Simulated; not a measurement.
# GaP (F-43m): V_P, q = +2

How does the lattice of GaP (F-43m) respond to V_P at charge +2, and which states lie at the filling edge? The model is a cell of 54 host atoms with 1 P taken out.

Calculated with an electronic-structure code; plane-wave PAW DFT, r2SCAN and HSE06; relaxation and single points of a defect supercell at fixed charge in a uniform background.

## Step 1: Set-up

The cell holds 53 atoms: 27 Ga and 26 P. Cell: a = 11.565 Å, b = 11.565 Å, c = 11.565 Å, α = 60.0°, β = 60.0°, γ = 60.0°. It derives from GaP (space group F-43m). Nearest the centre at fractional (0.583, 0.583, 0.250): Ga48 at 2.36 Å, Ga44 at 2.36 Å, Ga32 at 2.36 Å, Ga50 at 2.36 Å, P27 at 3.85 Å, P10 at 3.85 Å, P22 at 3.85 Å, P35 at 3.85 Å. The cell carries charge +2.

Coordinates:

```xyz
53
Lattice="0.0000 8.1774 8.1774 8.1774 0.0000 8.1774 8.1774 8.1774 0.0000" Properties=species:S:1:pos:R:3 pbc="T T T"
Ga    0.0000    0.0000    0.0000
P     4.0887    4.0887    4.0887
Ga    2.7258    2.7258    0.0000
P     6.8145    6.8145    4.0887
Ga    5.4517    5.4517    0.0000
P     9.5404    9.5404    4.0887
Ga    2.7258    0.0000    2.7258
P     6.8145    4.0887    6.8145
Ga    5.4516    2.7258    2.7258
P     9.5403    6.8145    6.8145
Ga    8.1774    5.4517    2.7258
P    12.2662    9.5404    6.8145
Ga    5.4517    0.0000    5.4517
P     9.5404    4.0887    9.5404
Ga    8.1774    2.7258    5.4517
P    12.2662    6.8145    9.5404
Ga   10.9033    5.4517    5.4517
P    14.9920    9.5404    9.5404
Ga    0.0000    2.7258    2.7258
P     4.0887    6.8145    6.8145
Ga    2.7258    5.4516    2.7258
P     6.8145    9.5403    6.8145
Ga    5.4517    8.1774    2.7258
P     9.5404   12.2662    6.8145
Ga    2.7258    2.7258    5.4516
Ga    5.4516    5.4516    5.4516
P     9.5403    9.5403    9.5403
Ga    8.1774    8.1774    5.4516
P    12.2662   12.2662    9.5403
Ga    5.4517    2.7258    8.1774
P     9.5404    6.8145   12.2662
Ga    8.1774    5.4516    8.1774
P    12.2662    9.5403   12.2662
Ga   10.9033    8.1774    8.1774
P    14.9920   12.2662   12.2662
Ga    0.0000    5.4517    5.4517
P     4.0887    9.5404    9.5404
Ga    2.7258    8.1774    5.4517
P     6.8145   12.2662    9.5404
Ga    5.4517   10.9033    5.4517
P     9.5404   14.9920    9.5404
Ga    2.7258    5.4517    8.1774
P     6.8145    9.5404   12.2662
Ga    5.4516    8.1774    8.1774
P     9.5403   12.2662   12.2662
Ga    8.1774   10.9033    8.1774
P    12.2662   14.9920   12.2662
Ga    5.4517    5.4517   10.9033
P     9.5404    9.5404   14.9920
Ga    8.1774    8.1774   10.9033
P    12.2662   12.2662   14.9920
Ga   10.9033   10.9033   10.9033
P    14.9920   14.9920   14.9920
```

The host's dielectric constants go in as inputs: 10.68 for the electrons alone, 12.72 with the ions, computed on the host (DFPT, PBEsol).

The cell's shortest repeat is 11.6 Å.

The run is spin-polarised, with the moment locked to 1 μB.

## Step 2: Relaxation, r2SCAN

Each atom starts 0.05 Å or so off its site in a random direction: a symmetric start keeps its symmetry, and would miss off-centre moves and Jahn–Teller distortions. Forces are taken on a 2×2×2 shifted mesh. The cell holds 2 electrons fewer than the neutral one, with a uniform background that keeps it neutral on the whole. The electron count is odd, so at least one spin is unpaired; this run locks the moment at 1 μB.

qp2_M1.relax/input.yaml

```yaml
crystal:
  lattice:
    - [0.0, 2.7258125, 2.7258125]
    - [2.7258125, 0.0, 2.7258125]
    - [2.7258125, 2.7258125, 0.0]
  atoms:
    - { symbol: Ga, position: [0.0, 0.0, 0.0] }
    - { symbol: P, position: [0.75, 0.75, 0.75] }
  supercell: [3, 3, 3]
  defects: [{ vacancy: 25 }]
total_charge: 2
basis:
  ecutwfc: 500
  xc_grid: 2
hamiltonian:
  xc: r2scan
  pseudopotentials: { kind: paw, paw: { folder: soft_1 } }
kpoints:
  mp_grid: { grid: [2, 2, 2], shift: [0.5, 0.5, 0.5] }
magnetization:
  spin_polarized: true
  initial_magnetization: 1
  spin_locking: { lock_magnetization: hard }
scf:
  occupations: { method: fixed }
  max_iter: 80
output:
  forces: true
  charged_corrections:
    epsilon: 10.68
    static_epsilon: 12.72
    defect_position: [0.583333, 0.583333, 0.25]
relax:
  f_tol: 0.02
  max_steps: 60
  random_displacement: { amplitude: 0.05, seed: 4469 }
checkpoint:
  write: "../qp2_M1.relax.run"
  compress: false
  write_wavefunctions: true
  write_every: 100000
```

Run with:

```
> dft run input.yaml --threads 32 --pin off --max-ram 84787MiB --backend cuda --events-out ev --progress --plain --runs-dir out --max-vram 78GiB
```

Numbers of over 12 decimals in the logs are rounded to 6 here.

Output:

```text
[... repeated set-up lines and file paths are left out, and long positions are rounded to six places ...]
Warning: This run holds its total moment fixed (magnetization.spin_locking.lock_magnetization: hard) and mixes its density by anderson or broyden (scf.mixing.algorithm, typed or taken by auto). [...]
Engine: dft, aarch64-unknown-linux-gnu
Pseudopotentials: kind: paw
Pseudopotential: Ga, paw, valence charge 13, recommended cutoff 500 eV (meta_gga), soft_1/Ga.paw
Pseudopotential: P, paw, valence charge 5, recommended cutoff 500 eV (meta_gga), soft_1/P.paw
Functional definition: r2SCAN
  parameter k0 = 0.174
  parameter k1 = 0.065
  parameter a1 = 4.9479
  exchange = r2scan_x(k0 = k0, k1 = k1, a1 = a1)
  correlation = r2scan_c
[...]
Crystal: 53 atoms, lattice volume = 1093.658 Å³
Basis set: ecut = 500 eV, 27725 PW (Γ), exchange–correlation on 180×180×180 points (8 copies of the dense FFT grid, shifted against one another)
Bands: 293, of which v1, the nominal top of the filled ones, is band 240 counted from 1 (239 counted from 0)
Symmetry: 1 space group operations
k-points: 4 of 8 (time reversal used)
Non-local potential: Ga, projectors of the file, l = 0: 2, l = 1: 2, l = 2: 3, l = 3: 1
Non-local potential: P, projectors of the file, l = 0: 2, l = 1: 2, l = 2: 1
PAW form: soft (Blöchl's): semilocal exchange-correlation on the pseudo side does not see the compensation charge
PAW frozen core: Ga, regenerated for the run's functional (the file was generated under x = pbe(κ = 0.804, μ = 0.219515), c = pbe(β = 0.066725))
PAW frozen core: P, regenerated for the run's functional (the file was generated under x = pbe(κ = 0.804, μ = 0.219515), c = pbe(β = 0.066725))
PAW one-centre angular grid: Ga, 590 points (default); XC on 160 Gauss nodes
PAW one-centre angular grid: P, 302 points (default); XC on 160 Gauss nodes
Initial density: superposition of atomic densities (chi_scale 0.1, normalization cell)
Starting moments: Σ|m| = 1 μB on 53 of 53 sites
Initial wavefunctions: pseudopotential atomic-orbital guess
[...]
Functional: x = r2scan, c = r2scan; τ floored in thin density (d = 2e-4 eV/Å³)
SCF iter   1: F=—  HF=-122116.344989 eV  |Δ(HF+E_count)|=         —  Δρ=2.92e-2 (↑2.73e-2 ↓2.92e-2)  dr2=2.77e1  dr2_τ=1.18e-1  dr2_m=3.48e-2  M=1.000 μB ∫|m|=1.021 μB  Hψ=7068
preconditioner: auto → Resta (q_TF=auto, 2.378 Å⁻¹)  ε∞=3.8  [insulator: Δε(μ)=0.302 eV  Ē_g=14.602 eV  n_scr=258 (ndim 8)  ℏωp=24.6 eV  f_vac=0.000  ε∞_Penn≈3.8]
spin=Collinear: Resta preconditioning applied to the charge; magnetization (m = ρ↑ − ρ↓) channel mixes plain (no charge-response kernel on spin).
SCF iter   2: F=—  HF=-122114.060105 eV  |Δ(HF+E_count)|=    2.28e0  Δρ=2.04e-2 (↑2.04e-2 ↓2.00e-2)  dr2=1.34e1  dr2_τ=1.39e-2  dr2_m=1.05e-3  M=1.000 μB ∫|m|=1.086 μB  Hψ=2606  κ⁻¹=1.0e0(r=1)
[...]
SCF iter  13: F=-122113.397910 eV  HF=-122113.397908 eV  |Δ(HF+E_count)|=   9.65e-6  Δρ=1.04e-5 (↑1.04e-5 ↓9.87e-6)  dr2=2.27e-6  dr2_τ=1.50e-8  dr2_m=3.31e-8  M=1.000 μB ∫|m|=1.042 μB  Hψ=6842
SCF 1 converged in 13 iterations: F = -122113.397910 eV  dr2 = 2.27e-6
  greatest PAW one-centre occupation: 0.993 electrons in one spin orbital (limit 2), on the Ga atom at site 31 (counted from 0), in its partial waves of l = 2
relax step   1: F+E_penalty+E_count = -122113.39791032 eV  Δ(F+E_penalty+E_count) = +0.000e0 eV  max|allowed force component| = 1.120e0 eV/Å  Δτ_max = 0.0000 Å  (13 SCF iters, dr2 threshold 1.00e-5 eV, accepted)
[...]
Starting moments: Σ|m| = 1 μB on 53 of 53 sites; this step starts from the density that it was given
[...]
iter 1 solved again at ethr=2.04e-4 eV; its pass at ethr=3.10e-3 eV (dr2=9.78e-1 eV) is discarded
SCF iter   1: F=—  HF=-122113.465941 eV  |Δ(HF+E_count)|=         —  Δρ=6.86e-3 (↑6.10e-3 ↓6.86e-3)  dr2=9.79e-1  dr2_τ=1.87e-1  dr2_m=5.75e-3  M=1.000 μB ∫|m|=1.091 μB  Hψ=8481
[...]
SCF 2 converged in 8 iterations: F = -122114.495225 eV  dr2 = 1.33e-5
[...]
SCF 3 converged in 9 iterations: F = -122114.667758 eV  dr2 = 6.39e-6
[...]
SCF 4 converged in 8 iterations: F = -122114.716727 eV  dr2 = 4.73e-6
[...]
SCF 5 converged in 9 iterations: F = -122114.716771 eV  dr2 = 1.48e-6
[...]
SCF 6 converged in 9 iterations: F = -122114.724460 eV  dr2 = 9.60e-7
[...]
SCF 7 converged in 8 iterations: F = -122114.726315 eV  dr2 = 1.66e-7
[...]
SCF 8 converged in 3 iterations: F = -122114.726315 eV  dr2 = 2.34e-8
[...]
SCF iter   2: F=-122114.726315 eV  HF=-122114.726315 eV  |Δ(HF+E_count)|=   6.71e-9  Δρ=5.24e-7 (↑5.06e-7 ↓5.24e-7)  dr2=1.49e-8  dr2_τ=1.84e-11  dr2_m=2.79e-11  M=1.000 μB ∫|m|=1.092 μB  Hψ=4337
SCF 9 converged in 2 iterations: F = -122114.726315 eV  dr2 = 1.49e-8
[...]
NSCF: frozen V_eff on 4 k-points
the band table was solved once a step of the walk had ended and its energy, with any forces and stress, was formed, with the checks that follow a solve (8361 applications of the Hamiltonian). They found nothing against the state; [...]
SCF converged after 2 iterations
Stability not checked: this state was not tested for a lower state beside it, because the mixer in use, unlike msr1, does not test its closes by its own steps (another_mixer; see scf.mixing.algorithm and scf.lower_state_search)
Magnetization: 1.0000 μB (240.0000 up, 239.0000 down)
Absolute magnetization: 1.0946 μB (∫|ρ↑−ρ↓|, with the PAW one-centre terms)
Spin contamination: 0.0054 ħ² per cell (⟨S²⟩ above its minimum at these occupations)
Per-site moments (μB) at R_I (Å): [(0.000285859, 0.970167), (-0.000892333, 0.970631), (0.00478755, 0.970388), [... 6 left out ...]
Free energy (F): -122114.726315 eV
Harris-Foulkes:  -122114.726315 eV  (|F-HF|=5.70e-9)
Internal energy: -122114.726315 eV  (E = F + TS)
E sigma→0 (E₀):  -122114.726315 eV
Fermi energy:    6.928354 (↑ 6.928354, ↓ 6.445402) eV
--- Per-component energies (eV) ---
  E_band       = -1943.716525
  E_kinetic    = 4768.440164
  E_local      = -46101.613060  (includes V_loc(G=0)·N_el)
  E_nonlocal   = -1633.698393
  E_hartree    = 27851.028025
  E_xc         = -3305.953536
  E_vxc        = -3230.556811  (∫ρ·V_xc dr)
  E_paw        = -68898.462796  (= ΣΔE_a)
  E_vpaw       = -11603.613437  (= ΣTr[D̂ρ^β])
  E_aug_tail   = 0.000842  (compensation charges beyond the density's cutoff)
  E_vtau       = 155.268958  (kinetic-family band-sum trace: ∫τ·v_τ [+ j·A + Jᵃ·Aᵃ] dr)
  E_ewald      = -34774.472899
  E_core_change = -19.994662  (= ΣΔE_core)
  E_smearing   = -0.000000  (= −TS)
  E_closure    = 0.000000  (closes the sum)
  E_deformation_potential = 26.476916  (in the stress; not in F)
  Σ components = -122114.726315   (vs F -122114.726315, Δ=0.00e0)
--- Forces (eV/Å), atoms counted from 1 ---
  atom   1  Ga     0.00077561    -0.00033476     0.00042622
  atom   2  P     -0.00086053    -0.00016178    -0.00082099
  [... 4 atoms left out ...]
  [... 47 more lines of this table ...]
  max |Σ_I F_I| component: 3.39e-4 eV/Å
--- Charged-cell corrections in eV (Makov–Payne, q = +2.000 e, ε = 12.720) ---
  F (periodic)     = -122114.726315  (uncorrected; the corrections below are reported, never added to it)
  E_corr1          = +0.634708  (monopole, q²α_M/2εL)
  F Makov-Payne    = -122114.091607  (F + E_corr1; no measured alignment; for a localised charge, not one spread in a band: unchecked)
  no potential alignment in this run, which stands beside a crystal: run the host's input off dft write-host-input, and read the two finished runs by dft place-levels (neither reads a slab, a wire or a sheet, whose cell leaves a vacuum)
--- Band table (eV; the first three rows and the last of 8) ---
  k-point 0 ↑: bands = ["-8.7636", "-8.7512", "-8.7465", "-8.7120", "-8.7117", "-8.7033", "-8.7018", "-8.6984", "-8.6972", "-8.6147", [... rest cut ...]
  k-point 1 ↑: bands = ["-8.7636", "-8.7513", "-8.7463", "-8.7120", "-8.7113", "-8.7022", "-8.7017", "-8.6988", "-8.6986", "-8.6147", [... rest cut ...]
--- Relaxed structure (8 steps of the walk, 8 accepted, 0 SCFs on fresh bases) ---
  F+E_penalty+E_count = -122114.72631514 eV   max|allowed force component| = 7.921e-3 eV/Å
  atoms:
    - { symbol: Ga, position: [0.000137, -0.000268, -0.000135] }
    - { symbol: P, position: [0.250363, 0.249903, 0.249847] }
    [... 4 atoms left out ...]
  [... 47 more lines of this table ...]
```

Wall time 20 s (1 × NVIDIA GB200 with 32 threads of Arm Neoverse V2, shared host); peak memory 4.9 GiB; 1.7 min of CPU time.

Step by step:

```csv
step,energy less that of the first step (eV),largest force component (eV/Å)
1,0.0000,1.1196
2,-1.0973,0.5012
3,-1.2698,0.3012
4,-1.3188,0.1475
5,-1.3189,0.0909
6,-1.3265,0.0489
7,-1.3284,0.0078
8,-1.3284,0.0079
```

The atoms that moved most (Å, from the sites as typed, ahead of the random displacement, the mean shift of all atoms taken out):

```csv
atom,dx,dy,dz,length
Ga32,0.197,-0.189,-0.189,0.332
Ga44,-0.183,0.191,-0.180,0.320
Ga48,-0.179,-0.178,0.188,0.315
Ga50,0.117,0.117,0.118,0.203
P37,-0.009,0.014,0.038,0.042
P14,0.014,-0.010,0.038,0.042
P47,-0.009,0.038,0.013,0.041
P10,0.014,0.038,-0.009,0.041
```

The largest force component ends at 0.0079 eV/Å, within the tolerance of 0.02 eV/Å. The energy fell by 1.33 eV, counted from the randomly displaced start.

Neighbours of the ideal centre at the end:

```csv
atom,distance (Å)
Ga50,2.562
Ga48,2.673
Ga44,2.684
Ga32,2.693
P31,3.856
P27,3.858
P43,3.859
P29,3.864
P35,3.866
P8,3.867
P20,3.868
P14,3.869
P47,3.869
P10,3.873
P37,3.874
P22,3.874
```

## Step 3: Single point on the relaxed structure

This run also reports how far each state near the gap is spread, and the spin density at the nuclei.

qp2_M1.semi/input.yaml

```yaml
crystal:
  checkpoint: "../qp2_M1.relax.run"
  host: checkpoint
total_charge: 2
basis:
  ecutwfc: 500
  xc_grid: 2
hamiltonian:
  xc: r2scan
  pseudopotentials: { kind: paw, paw: { folder: soft_1 } }
kpoints:
  mp_grid: { grid: [2, 2, 2], shift: [0.5, 0.5, 0.5] }
magnetization:
  spin_polarized: true
  initial_magnetization: 1
  spin_locking: { lock_magnetization: hard }
scf:
  occupations: { method: fixed }
  max_iter: 80
output:
  forces: true
  charged_corrections:
    epsilon: 10.68
    static_epsilon: 12.72
    defect_position: [0.583333, 0.583333, 0.25]
  eigenvalues: true
  eigenstates: { localisation: true }
  efg: {}
checkpoint:
  read: "../qp2_M1.relax.run"
  write: "../qp2_M1.semi.run"
  compress: false
  write_wavefunctions: false
  write_every: 100000
```

Output:

```text
[...]
crystal.checkpoint: the structure is that of <dir>, a `relax` run, at its step 8: its result, under r2scan at a charge of 2 e; 53 atoms read, 0 with a starting moment; crystal.structure_sha256 for this input is
[...]
device memory: the entry about to start is reckoned to put 24.7 GiB on a device that reports 152.2 GiB free (of which the cap on the GPU budget leaves the run 78.0 GiB)
GPU FFT provider: cuFFT
GPU libraries: cuBLAS 13.8.1, cuFFT 12.4.0, cuSOLVER 12.3.2
GPU matrix products: emulated (plane waves: as basis.precision tells), large ones in fixed point in workspaces of 1.00 GiB
Crystal: 53 atoms, lattice volume = 1093.658 Å³
Basis set: ecut = 500 eV, 27725 PW (Γ), exchange–correlation on 180×180×180 points (8 copies of the dense FFT grid, shifted against one another)
Bands: 293, of which v1, the nominal top of the filled ones, is band 240 counted from 1 (239 counted from 0)
Symmetry: 1 space group operations
[...]
k-points: 4 of 8 (time reversal used)
[...]
Stability of the state it starts from, as read at its close in the collinear treatment: not read, because the mixer in use, unlike msr1, does not test its closes by its own steps (another_mixer); its run was given moments
[...]
GPU buffer pool allocated for 729000 grid points (all kernels)
GPU transforms: local potential and band sums: pruned to the plane-wave sphere, on 90×90×90
[...]
SCF iter   1: F=—  HF=-122114.726315 eV  |Δ(HF+E_count)|=         —  Δρ=5.24e-7 (↑5.06e-7 ↓5.24e-7)  dr2=1.48e-8  dr2_τ=1.84e-11  dr2_m=2.90e-11  M=1.000 μB ∫|m|=1.092 μB  Hψ=5766
[...]
SCF iter   2: F=-122114.726315 eV  HF=-122114.726315 eV  |Δ(HF+E_count)|=   3.13e-9  Δρ=4.08e-7 (↑4.08e-7 ↓4.01e-7)  dr2=9.93e-9  dr2_τ=1.19e-11  dr2_m=4.47e-12  M=1.000 μB ∫|m|=1.092 μB  Hψ=4293
SCF 1 converged in 2 iterations: F = -122114.726315 eV  dr2 = 9.93e-9
[...]
this state was not tested for a lower state beside it, because the mixer in use, unlike msr1, does not test its closes by its own steps (another_mixer; see scf.mixing.algorithm and scf.lower_state_search)
SCF converged after 2 iterations
Magnetization: 1.0000 μB (240.0000 up, 239.0000 down)
Absolute magnetization: 1.0946 μB (∫|ρ↑−ρ↓|, with the PAW one-centre terms)
[...]
Per-site moments (μB) at R_I (Å): [(0.000285863, 0.970167), (-0.000892315, 0.970631), (0.00478752, 0.970388), [... 6 left out ...]
Free energy (F): -122114.726315 eV
[...]
Internal energy: -122114.726315 eV  (E = F + TS)
E sigma→0 (E₀):  -122114.726315 eV
Fermi energy:    6.928354 (↑ 6.928354, ↓ 6.445402) eV
[...]
--- Forces (eV/Å), atoms counted from 1 ---
  atom   1  Ga     0.00077433    -0.00033576     0.00042664
  atom   2  P     -0.00086001    -0.00016180    -0.00082090
  [... 4 atoms left out ...]
  [... 47 more lines of this table ...]
  max |Σ_I F_I| component: 3.33e-4 eV/Å
--- PAW observables at the nuclei: V_zz in 10²¹ V/m², potentials from the cell's mean, atoms counted from 1 ---
  [...]
--- Charged-cell corrections in eV (Makov–Payne, q = +2.000 e, ε = 10.680 of the electrons, 12.720 with the ions) ---
[...]
E_corr1          = +0.755944  (monopole, q²α_M/2εL)
  F Makov-Payne    = n/a  (the rows are of the electrons' constant alone; dft place-levels tells what screens the charge)
[...]
--- Band table (eV; the first three rows and the last of 8) ---
[...]
```

Wall time 7 s (1 × NVIDIA GB200 with 32 threads); peak memory 3.2 GiB; 1.7 min of CPU time.

States next to the filling edge at the first k-point, on the run's own zero (eigenstates.tsv). The participation number counts the atoms that a state is spread over, of 53; bands count from 0.

```csv
spin,band,energy (eV),occupation,participation,largest share on,share
down,233,5.730,1.00,37.2,P51,0.05
down,234,5.737,1.00,38.8,P10,0.04
down,235,5.916,1.00,41.2,P51,0.04
down,236,5.917,1.00,41.2,P51,0.04
down,237,6.445,1.00,36.3,P53,0.04
down,238,6.445,1.00,36.3,P16,0.04
down,239,7.006,0.00,10.6,Ga48,0.15
down,240,8.622,0.00,12.0,Ga50,0.25
down,241,8.799,0.00,44.6,Ga32,0.04
down,242,8.807,0.00,39.2,Ga32,0.08
down,243,8.810,0.00,37.2,Ga48,0.09
up,234,5.730,1.00,39.0,P10,0.04
up,235,5.907,1.00,41.1,P51,0.04
up,236,5.907,1.00,41.1,P16,0.04
up,237,6.432,1.00,24.4,Ga48,0.11
up,238,6.434,1.00,36.0,P39,0.04
up,239,6.437,1.00,28.0,Ga32,0.10
up,240,8.282,0.00,8.5,Ga50,0.30
up,241,8.707,0.00,19.8,Ga48,0.15
up,242,8.711,0.00,20.4,Ga32,0.17
up,243,8.778,0.00,42.2,P6,0.05
up,244,8.893,0.00,36.0,Ga50,0.07
```

Under r2SCAN at the first k-point of a 2×2×2 shifted mesh, the highest filled state is spin down, spread over 36 of 53 atoms, and the lowest empty one, 0.56 eV above it, is spin down, spread over 11 of 53 atoms.

The largest moments in the atoms' spheres: Ga50 0.05, Ga48 0.03, Ga44 0.03, Ga32 0.03, P43 0.01, P31 0.01 μB.

(Part 1 of 2 ends here.)

[Logs are printed without paths, hosts, clocks, repeated set-up lines and the standing remarks that a program may print on its own settings, such as how far it seeks lower states.]

[Hosts, paths, dates, database ids (printed as entryN), source tags and the programs' standing remarks are cut or masked in the printed files.]

[A defect's name tells the site on which it was built; relaxed atoms can leave that site.]

[For some hosts the program warned that the k-mesh of the response run may be too coarse for force constants and the static dielectric constant; such warnings are not shown here.]
